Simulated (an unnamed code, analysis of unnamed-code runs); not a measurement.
## N on an O site in ZnO: charge-transition level against experiment: cost of one run

unnamed code; plane-wave PAW DFT, HSE06; relaxation of all atoms of a defect supercell. The cell holds 72 atoms.

relax0/input.yaml reads:

```yaml
relax:
  f_tol: 0.02
  max_steps: 80
  random_displacement: { amplitude: 0.02, seed: 236 }
crystal:
  lattice:
    - [9.83856037, 0.0, 0.0]
    - [-4.91928019, 8.52044322, 0.0]
    - [0.0, 0.0, 10.58650121]
  atoms:
    - { symbol: Zn, position: [0.111111111, 0.222222222, 0.249983547] }
    - { symbol: Zn, position: [0.222222222, 0.111111111, -1.6453e-05] }
    - { symbol: O, position: [0.222222222, 0.111111111, 0.189521453] }
    - { symbol: O, position: [0.111111111, 0.222222222, 0.439521453] }
    - { symbol: Zn, position: [0.111111111, 0.222222222, 0.749983547] }
    - { symbol: Zn, position: [0.222222222, 0.111111111, 0.499983547] }
    - { symbol: O, position: [0.222222222, 0.111111111, 0.689521453] }
    - { symbol: O, position: [0.111111111, 0.222222222, 0.939521453] }
    - { symbol: Zn, position: [0.111111111, 0.555555556, 0.249983547] }
    - { symbol: Zn, position: [0.222222222, 0.444444444, -1.6453e-05] }
    - { symbol: O, position: [0.222222222, 0.444444444, 0.189521453] }
    - { symbol: O, position: [0.111111111, 0.555555556, 0.439521453] }
    - { symbol: Zn, position: [0.111111111, 0.555555556, 0.749983547] }
    - { symbol: Zn, position: [0.222222222, 0.444444444, 0.499983547] }
    - { symbol: O, position: [0.222222222, 0.444444444, 0.689521453] }
    - { symbol: O, position: [0.111111111, 0.555555556, 0.939521453] }
    - { symbol: Zn, position: [0.111111111, 0.888888889, 0.249983547] }
    - { symbol: Zn, position: [0.222222222, 0.777777778, -1.6453e-05] }
    - { symbol: O, position: [0.222222222, 0.777777778, 0.189521453] }
    - { symbol: O, position: [0.111111111, 0.888888889, 0.439521453] }
    - { symbol: Zn, position: [0.111111111, 0.888888889, 0.749983547] }
    - { symbol: Zn, position: [0.222222222, 0.777777778, 0.499983547] }
    - { symbol: O, position: [0.222222222, 0.777777778, 0.689521453] }
    - { symbol: O, position: [0.111111111, 0.888888889, 0.939521453] }
    - { symbol: Zn, position: [0.444444444, 0.222222222, 0.249983547] }
    - { symbol: Zn, position: [0.555555556, 0.111111111, -1.6453e-05] }
    - { symbol: O, position: [0.555555556, 0.111111111, 0.189521453] }
    - { symbol: O, position: [0.444444444, 0.222222222, 0.439521453] }
    - { symbol: Zn, position: [0.444444444, 0.222222222, 0.749983547] }
    - { symbol: Zn, position: [0.555555556, 0.111111111, 0.499983547] }
    - { symbol: O, position: [0.555555556, 0.111111111, 0.689521453] }
    - { symbol: O, position: [0.444444444, 0.222222222, 0.939521453] }
    - { symbol: Zn, position: [0.444444444, 0.555555556, 0.249983547] }
    - { symbol: Zn, position: [0.555555556, 0.444444444, -1.6453e-05] }
    - { symbol: O, position: [0.555555556, 0.444444444, 0.189521453] }
    - { symbol: "N", position: [0.444444444, 0.555555556, 0.45369044] }
    - { symbol: Zn, position: [0.444444444, 0.555555556, 0.749983547] }
    - { symbol: Zn, position: [0.555555556, 0.444444444, 0.499983547] }
    - { symbol: O, position: [0.555555556, 0.444444444, 0.689521453] }
    - { symbol: O, position: [0.444444444, 0.555555556, 0.939521453] }
    - { symbol: Zn, position: [0.444444444, 0.888888889, 0.249983547] }
    - { symbol: Zn, position: [0.555555556, 0.777777778, -1.6453e-05] }
    - { symbol: O, position: [0.555555556, 0.777777778, 0.189521453] }
    - { symbol: O, position: [0.444444444, 0.888888889, 0.439521453] }
    - { symbol: Zn, position: [0.444444444, 0.888888889, 0.749983547] }
    - { symbol: Zn, position: [0.555555556, 0.777777778, 0.499983547] }
    - { symbol: O, position: [0.555555556, 0.777777778, 0.689521453] }
    - { symbol: O, position: [0.444444444, 0.888888889, 0.939521453] }
    - { symbol: Zn, position: [0.777777778, 0.222222222, 0.249983547] }
    - { symbol: Zn, position: [0.888888889, 0.111111111, -1.6453e-05] }
    - { symbol: O, position: [0.888888889, 0.111111111, 0.189521453] }
    - { symbol: O, position: [0.777777778, 0.222222222, 0.439521453] }
    - { symbol: Zn, position: [0.777777778, 0.222222222, 0.749983547] }
    - { symbol: Zn, position: [0.888888889, 0.111111111, 0.499983547] }
    - { symbol: O, position: [0.888888889, 0.111111111, 0.689521453] }
    - { symbol: O, position: [0.777777778, 0.222222222, 0.939521453] }
    - { symbol: Zn, position: [0.777777778, 0.555555556, 0.249983547] }
    - { symbol: Zn, position: [0.888888889, 0.444444444, -1.6453e-05] }
    - { symbol: O, position: [0.888888889, 0.444444444, 0.189521453] }
    - { symbol: O, position: [0.777777778, 0.555555556, 0.439521453] }
    - { symbol: Zn, position: [0.777777778, 0.555555556, 0.749983547] }
    - { symbol: Zn, position: [0.888888889, 0.444444444, 0.499983547] }
    - { symbol: O, position: [0.888888889, 0.444444444, 0.689521453] }
    - { symbol: O, position: [0.777777778, 0.555555556, 0.939521453] }
    - { symbol: Zn, position: [0.777777778, 0.888888889, 0.249983547] }
    - { symbol: Zn, position: [0.888888889, 0.777777778, -1.6453e-05] }
    - { symbol: O, position: [0.888888889, 0.777777778, 0.189521453] }
    - { symbol: O, position: [0.777777778, 0.888888889, 0.439521453] }
    - { symbol: Zn, position: [0.777777778, 0.888888889, 0.749983547] }
    - { symbol: Zn, position: [0.888888889, 0.777777778, 0.499983547] }
    - { symbol: O, position: [0.888888889, 0.777777778, 0.689521453] }
    - { symbol: O, position: [0.777777778, 0.888888889, 0.939521453] }
  host:
    repeats: [3, 3, 2]
    atoms:
      - { symbol: Zn, position: [0.333333333, 0.666666667, 0.499967094] }
      - { symbol: Zn, position: [0.666666667, 0.333333333, -3.2906e-05] }
      - { symbol: O, position: [0.666666667, 0.333333333, 0.379042906] }
      - { symbol: O, position: [0.333333333, 0.666666667, 0.879042906] }
basis:
  ecutwfc: 420
  xc_grid: 2
hamiltonian:
  xc: hse06
kpoints:
  mp_grid: { grid: [1, 1, 1] }
magnetization:
  spin_polarized: true
  initial_magnetization: 1
  spin_locking: { lock_magnetization: hard }
scf:
  occupations: { method: fermi_dirac, width: 0.01 }
  max_iter: 120
output:
  forces: true
  charged_corrections:
    epsilon: [5.21, 5.21, 5.27]
    static_epsilon: [10.56, 10.56, 11.59]
    defect_position: [0.444444, 0.555556, 0.439521]
  eigenvalues: true
checkpoint:
  write: "../relax0.run"
  compress: false
  write_wavefunctions: true
  write_every: 100000
```

Started as:

```console
dft run input.yaml --threads 32 --pin off --max-ram 84787MiB --backend cuda --events-out ev --progress --plain --runs-dir out --max-vram 78GiB
```

For reference, a run of the same kind (72 atoms, 1 k-point, 396 bands and 17,351 plane waves; 104 SCF cycles) took 25 s and 1.9 GiB on the same hardware.

In doubt: the hybrid run may have settled on a false gap or state, so the values of those runs are not to be relied on.

What time and memory should one allow on 1 × NVIDIA GB200 with 32 threads of Arm Neoverse V2, shared host?

A cutoff of 420 eV is a sphere of radius 10.5 Å⁻¹, so a cell of 887 Å³ holds about V·G³/6π² = 17,344 plane waves. The run has 1 k-point, 396 bands, 17,351 plane waves and two spins. Taking the work of a cycle as k-points × spins × bands × plane waves, that is 2 times the reference, or 51 s at the reference's 104 cycles. The run needed 417 SCF cycles over 15 ionic steps, which makes it about 3.4 min. Measured: about 3.1 min, with a peak of 2 GiB of host memory. The estimate holds within 25 %.

[Logs are printed without paths, hosts, clocks, repeated set-up lines and the standing remarks that a program may print on its own settings, such as how far it seeks lower states.]

[Hosts, paths, dates, database ids (printed as entryN), source tags and the programs' standing remarks are cut or masked in the printed files.]

[For some hosts the program warned that the k-mesh of the response run may be too coarse for force constants and the static dielectric constant; such warnings are not shown here.]
